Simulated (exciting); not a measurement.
# KPF6: the P L₂,₃ edge from the Bethe–Salpeter equation, part 2 of 2

Aim: the P L₂,₃ absorption edge of KPF6 with the electron–hole interaction treated explicitly, and what each term of the kernel does.

exciting sodium; X-ray absorption, core-level Bethe-Salpeter equation, exchange and statically screened direct term, Tamm-Dancoff, all-electron LAPW+lo PBEsol.

So far. Step 6 (Exchange alone): Maxima (height): 1.8 eV (0.21) and 11.1 eV (0.65). Against the independent-particle run the r.m.s. difference is 11 %. The highest maximum lies at 11.1 eV (0.65), against 10.8 eV (0.68). Step 7 (Direct term alone): Maxima (height): -5.8 eV (0.40), 4.1 eV (1.08) and 17.4 eV (0.27). The spectrum differs from the singlet run by 17 % r.m.s. Moving the earlier curve by -0.2 eV leaves 8 %. The highest maximum lies at 4.1 eV (1.08), against 4.3 eV (1.00).

## (8) Local-field cutoff

Changed against the first singlet run: cutoff of the screened term (bohr⁻¹) from 3 to 4.

Contents of input.xml:

```
<input>
  <title>KPF6</title>
  <structure speciespath="." autormt="false" epslat="1.0e-5">
    <crystal>
      <basevect>6.7260277932 3.8832739570 4.3985166213</basevect>
      <basevect>-6.7260277932 3.8832739570 4.3985166213</basevect>
      <basevect>0.0000000000 -7.7665479139 4.3985166213</basevect>
    </crystal>
    <species speciesfile="K.xml" rmt="1.892">
      <atom coord="0.5000000000 0.5000000000 0.5000000000"/>
    </species>
    <species speciesfile="P.xml" rmt="1.720">
      <atom coord="0.0000000000 0.0000000000 0.0000000000"/>
    </species>
    <species speciesfile="F.xml" rmt="1.247">
      <atom coord="0.9228094800 0.2181274100 0.2635085200"/>
      <atom coord="0.7364914800 0.0771905200 0.7818725900"/>
      <atom coord="0.7818725900 0.7364914800 0.0771905200"/>
      <atom coord="0.0771905200 0.7818725900 0.7364914800"/>
      <atom coord="0.2181274100 0.2635085200 0.9228094800"/>
      <atom coord="0.2635085200 0.9228094800 0.2181274100"/>
    </species>
  </structure>
  <groundstate do="skip" xctype="GGA_PBE_SOL" ngridk="3 3 3" rgkmax="6.5" gmaxvr="15" nempty="8" swidth="0.001" maxscl="100" epsengy="1e-5"/>
  <xs xstype="BSE" ngridk="2 2 2" ngridq="2 2 2" vkloff="0.097 0.273 0.493" rgkmax="6.5" nempty="44" gqmax="4" lmaxapwwf="5" lmaxemat="3" broad="0.01654" tevout="true">
    <energywindow intv="4.200 5.851" points="449"/>
    <screening screentype="full" nempty="70"/>
    <BSE xas="true" xasspecies="2" xasatom="1" xasedge="L23" bsetype="singlet" nstlxas="1 40"/>
    <qpointset>
      <qpoint>0 0 0</qpoint>
    </qpointset>
    <plan>
      <doonly task="xsgeneigvec"/>
      <doonly task="screen"/>
      <doonly task="scrcoulint"/>
    </plan>
  </xs>
</input>
```

Contents of input.xml for the exchange start (cutoff and plan only):

```
  gqmax="2.5"
  <plan>
    <doonly task="exccoulint"/>
  </plan>
```

Command:

```
$ OMP_NUM_THREADS=1 mpirun -n 2 exciting
$ OMP_NUM_THREADS=1 mpirun -n 2 exciting
```

Numbers of over 12 decimals in the logs are rounded to 6 here.

The program printed:

```text
| EXCITING SODIUM started for task xsgeneigvec ( 301)                          =
One-shot GS runs for BSE calculations
One-shot GS runs for k+qmt/2 grids
Info(xsgeneigvec): Generating eigenvectors for Q-point      1
Info(xsgeneigvec): Generation of eigenvectors finished
| EXCITING SODIUM started for task screen ( 430)                               =
Info(screenlauncher): Calculating screening for unshifted q-grid.
Info(screenlauncher): Number of q points:       4
Info(screenlauncher): lowest (partially)  unoccupied state:     29
Info(screenlauncher): highest (partially) occupied state  :     28
Info(screenlauncher): number of occupied states considered:   28
Info(screenlauncher): number of unoccupied states considered:   71
Info(screenlauncher): Starting loop over q-points
Info(screenlauncher): Screening for unshifted q-grid finished
Info(screenlauncher): Screening finished
| EXCITING SODIUM started for task scrcoulint ( 440)                           =
Info(scrcoulintlauncher): Setting up screened Coulomb interaction matrix W.
Info(scrcoulintlauncher): Using momentum transfer vectors from list :   1 to  1
Info(scrcoulintlauncher): Calculating screened Coulomb interaction matrix W
Info(scrcoulintlauncher): Momentum transfer list index: iqmt=  1
Info(scrcoulintlauncher): Momentum transfer: vqmtl=   0.000   0.000   0.000
Info(scrcoulintlauncher): Calculating RR block of W
Info(scrcoulint): Inspecting occupations...
Info(setranges_modxs): Number of non-reduced k-points:        8
Info(setranges_modxs): Number of states considered:       73
Info(setranges_modxs): Number of (partially) occupied states:       10
Info(setranges_modxs): Highest (partially) occupied states:       28
Info(setranges_modxs): Number of (partially) unoccupied states:       45
Info(setranges_modxs): Lowest (partially) unoccupied states:       29
Info(scrcoulint): Selecting transitions...
Info(select_transitions): Inspecting transitions in the  band interval:
  lowest occupied state:   5
  highest occupied state:  10
  lowest unoccupied state:  29
  highest unoccupied state:  68
  Opening gap with a scissor of:      0.000/H      0.000/eV
Info(select_transitions): Number of participating transitions:    1920
Info(scrcoulint): Size of file SCCLI will be about     0.030899 GB
Info(scrcoulint): Using q-grid
Info(scrcoulint): Number of reduced q-points:      4
Info(scrcoulint): Number of non-reduced q-points:      8
Info(scrcoulint): Calculating W(G1,G2,qr) fourier coefficients
Info(scrcoulint): Calculating W matrix elements
Info(scrcoulintlauncher): Screened coulomb interaction finished for iqmt=   1
| EXCITING SODIUM started for task exccoulint ( 441)                           =
Info(exccoulintlauncher): Setting up exchange interaction matrix V.
Info(exccoulintlauncher): Using momentum transfer vectors from list :   1 to  1
Info(exccoulintlauncher):Calculating exchange interaction matrix V
Info(exccoulintlauncher): Momentum transfer list index: iqmt=  1
Info(exccoulintlauncher): Momentum transfer: vqmtl=   0.000   0.000   0.000
Info(exccoulintlauncher): Calculating RR block of V
Info(exccoulint): Inspecting occupations...
Info(setranges_modxs): Number of non-reduced k-points:        8
Info(setranges_modxs): Number of states considered:       73
Info(setranges_modxs): Number of (partially) occupied states:       10
Info(setranges_modxs): Highest (partially) occupied states:       28
Info(setranges_modxs): Number of (partially) unoccupied states:       45
Info(setranges_modxs): Lowest (partially) unoccupied states:       29
Info(exccoulint): Selecting transitions...
Info(select_transitions): Inspecting transitions in the  band interval:
  lowest occupied state:   5
  highest occupied state:  10
  lowest unoccupied state:  29
  highest unoccupied state:  68
  Opening gap with a scissor of:      0.000/H      0.000/eV
Info(select_transitions): Number of participating transitions:    1920
Info(exccoulint): Size of file EXCLI will be about     0.030899 GB
```

It took 15 min on 2 MPI ranks of Intel Xeon Platinum 8488C (Sapphire Rapids), shared host.

The run was cut off at its time limit.

## (9) Coarser mesh

Changed against the first singlet run: k mesh from 2×2×2 to 1×1×1.

Changes to input.xml since step 8:

```diff
@@ -24,3 +24,3 @@
   <groundstate do="skip" xctype="GGA_PBE_SOL" ngridk="3 3 3" rgkmax="6.5" gmaxvr="15" nempty="8" swidth="0.001" maxscl="100" epsengy="1e-5"/>
-  <xs xstype="BSE" ngridk="2 2 2" ngridq="2 2 2" vkloff="0.097 0.273 0.493" rgkmax="6.5" nempty="44" gqmax="4" lmaxapwwf="5" lmaxemat="3" broad="0.01654" tevout="true">
+  <xs xstype="BSE" ngridk="1 1 1" ngridq="1 1 1" vkloff="0.097 0.273 0.493" rgkmax="6.5" nempty="44" gqmax="3" lmaxapwwf="5" lmaxemat="3" broad="0.01654" tevout="true">
     <energywindow intv="4.200 5.851" points="449"/>
@@ -33,2 +33,5 @@
       <doonly task="xsgeneigvec"/>
+      <doonly task="writepmatxs"/>
+      <doonly task="scrgeneigvec"/>
+      <doonly task="scrwritepmat"/>
       <doonly task="screen"/>
```

Contents of input.xml for the exchange start (cutoff and plan only):

```
  gqmax="2.5"
  <plan>
    <doonly task="exccoulint"/>
  </plan>
```

Contents of input.xml for the last start (plan only):

```
  <plan>
    <doonly task="bse"/>
  </plan>
```

Command:

```
$ OMP_NUM_THREADS=2 exciting
$ OMP_NUM_THREADS=2 exciting
$ OMP_NUM_THREADS=2 exciting
```

The program printed:

```text
| EXCITING SODIUM started for task xsgeneigvec ( 301)                          =
One-shot GS runs for BSE calculations
One-shot GS runs for k+qmt/2 grids
Info(xsgeneigvec): Generating eigenvectors for Q-point      1
Info(xsgeneigvec): Generation of eigenvectors finished
| EXCITING SODIUM started for task writepmatxs ( 320)                          =
Info(writepmatxs): Momentum matrix elements finished
| EXCITING SODIUM started for task scrgeneigvec ( 401)                         =
One-shot GS runs for BSE calculations
One-shot GS runs for k+qmt/2 grids
[...]
Info(setup_bse_block): Setting up RR part of hamiltonian
Info(setup_bse_block): Singlet spin state
Info(bse): Diagonalizing RR Hamiltonian (TDA)
Info(bse): Invoking Lapack routine ZHEEVR
       240 eigen solutions found in the interval:
         i1=       1 i2=     240
Info(bse): Writing excition energies and oscillator strengths to text file.
Info(makespectrum_dist): Making spectrum using formula for coupling with time reversed AR basis.
Info(makespectrum_dist): Using formalism for vanishing momentum transfer.
Info(writederived): Writing quantities derived from the macroscopic dielectric function.
Info(bselauncher): Spectrum finished for iqmt=  1
Info(bselauncher): All done for BSE type singlet
```

Run time: 2.2 min. Hardware: 2 threads.

Wall time by task: xsgeneigvec 6.4 s, writepmatxs 5.1 s, scrgeneigvec 5.6 s, scrwritepmat 5.2 s, screen 8.2 s, scrcoulint 8.3 s, exccoulint 90 s, bse 0.99 s.

These settings are cheaper. The spectrum differs from the singlet run by 21 % r.m.s. The highest maximum lies at 4.6 eV (1.02), against 4.3 eV (1.00). The first bright state moves from -5.78 to -5.65 eV. The lowest bare transition of this run lies at 1.85 eV, against 0.73. A coarse mesh samples few band energies, and it inflates the long-range part of the attraction.

```tsv
E (eV)	first run	this run
-8.0	0.02	0.02
-7.0	0.05	0.04
-6.0	0.29	0.23
-5.0	0.25	0.25
-4.0	0.07	0.08
-3.0	0.03	0.03
-2.0	0.02	0.02
-1.0	0.03	0.03
0.0	0.03	0.04
1.0	0.06	0.06
2.0	0.12	0.11
3.0	0.25	0.20
4.0	0.87	0.73
5.0	0.75	0.80
6.0	0.30	0.35
7.0	0.14	0.16
8.0	0.09	0.08
9.0	0.08	0.07
10.0	0.08	0.11
11.0	0.08	0.10
12.0	0.07	0.06
13.0	0.07	0.07
14.0	0.09	0.10
15.0	0.11	0.13
16.0	0.16	0.34
17.0	0.26	0.34
18.0	0.27	0.21
19.0	0.24	0.15
```

## (10) The levels of theory side by side

```tsv
level	curve passes 0.15 (eV)	highest maximum (eV)	its height
IP	1.3	10.8	0.68
RPA	1.4	11.1	0.65
direct only	-6.3	4.1	1.08
singlet	-6.3	4.3	1.00
```

```tsv
E (eV)	IP	RPA	direct only	singlet
-8.0	0.00	0.00	0.02	0.02
-7.0	0.00	0.00	0.05	0.05
-6.0	0.00	0.00	0.32	0.29
-5.0	0.00	0.00	0.26	0.25
-4.0	0.00	0.00	0.07	0.07
-3.0	0.01	0.01	0.03	0.03
-2.0	0.01	0.01	0.02	0.02
-1.0	0.01	0.01	0.03	0.03
0.0	0.03	0.03	0.04	0.03
1.0	0.11	0.10	0.07	0.06
2.0	0.20	0.19	0.14	0.12
3.0	0.12	0.12	0.32	0.25
4.0	0.10	0.09	1.06	0.87
5.0	0.08	0.08	0.64	0.75
6.0	0.06	0.05	0.24	0.30
7.0	0.05	0.05	0.12	0.14
8.0	0.07	0.06	0.08	0.09
9.0	0.15	0.12	0.07	0.08
10.0	0.49	0.39	0.07	0.08
11.0	0.67	0.64	0.07	0.08
12.0	0.41	0.44	0.07	0.07
13.0	0.26	0.28	0.07	0.07
14.0	0.22	0.23	0.09	0.09
15.0	0.17	0.19	0.12	0.11
16.0	0.13	0.14	0.17	0.16
17.0	0.12	0.12	0.26	0.26
18.0	0.10	0.10	0.25	0.27
19.0	0.12	0.12	0.22	0.24
```

## (11) What came out

| Property | Result |
| --- | --- |
| absorber and edge | P L₂,₃, atom 2 |
| surroundings | 6 F at 1.62 Å (octahedral, site symmetry -3) |
| first bright state | -5.78 eV from the Kohn–Sham onset, on this mesh |
| highest maximum | 4.3 eV |
| cost of the BSE run | 15 min on 2 MPI ranks of Intel Xeon Platinum 8488C (Sapphire Rapids), shared host; the last task ran on as many threads |

What this shows: Is a core exciton bound? Yes on this mesh: the first bright state (over 5 % of the brightest) lies at -5.78 eV from the Kohn–Sham onset and at -6.51 eV from the lowest bare transition of its own mesh. Exchange alone changes the independent-particle spectrum by 11 % r.m.s. Leaving exchange out of the full kernel changes the spectrum by 17 % r.m.s. Binding energies aren't converged on 8 k points, and fine structure above the first lines is partly noise of the mesh. The kernel cutoff is low for a compact core orbital, so the effect of exchange is a lower bound. The zero comes from the unshifted 3×3×3 ground-state mesh; it is exact only where the band minimum lies on that mesh. The conduction states carry no spin here, so the exchange coupling to the spinor core hole is only partly held. The Kohn–Sham onset, 126 eV, is no photon energy (tabulated edge of the element: 135 eV): the scale needs a rigid shift. Bands and screening come from semilocal DFT, whose small gap overscreens. Vibrations and energy-dependent lifetimes are left out. The structure is a Materials Project entry, computed there, and may be a hypothetical form.

[Banner, clock and machine lines of the logs are left out without a mark of their own.]

[Logs are printed without paths, hosts, clocks, repeated set-up lines and the standing remarks that a program may print on its own settings, such as how far it seeks lower states.]

[Hosts, paths, dates, database ids (printed as entryN), source tags and the programs' standing remarks are cut or masked in the printed files.]
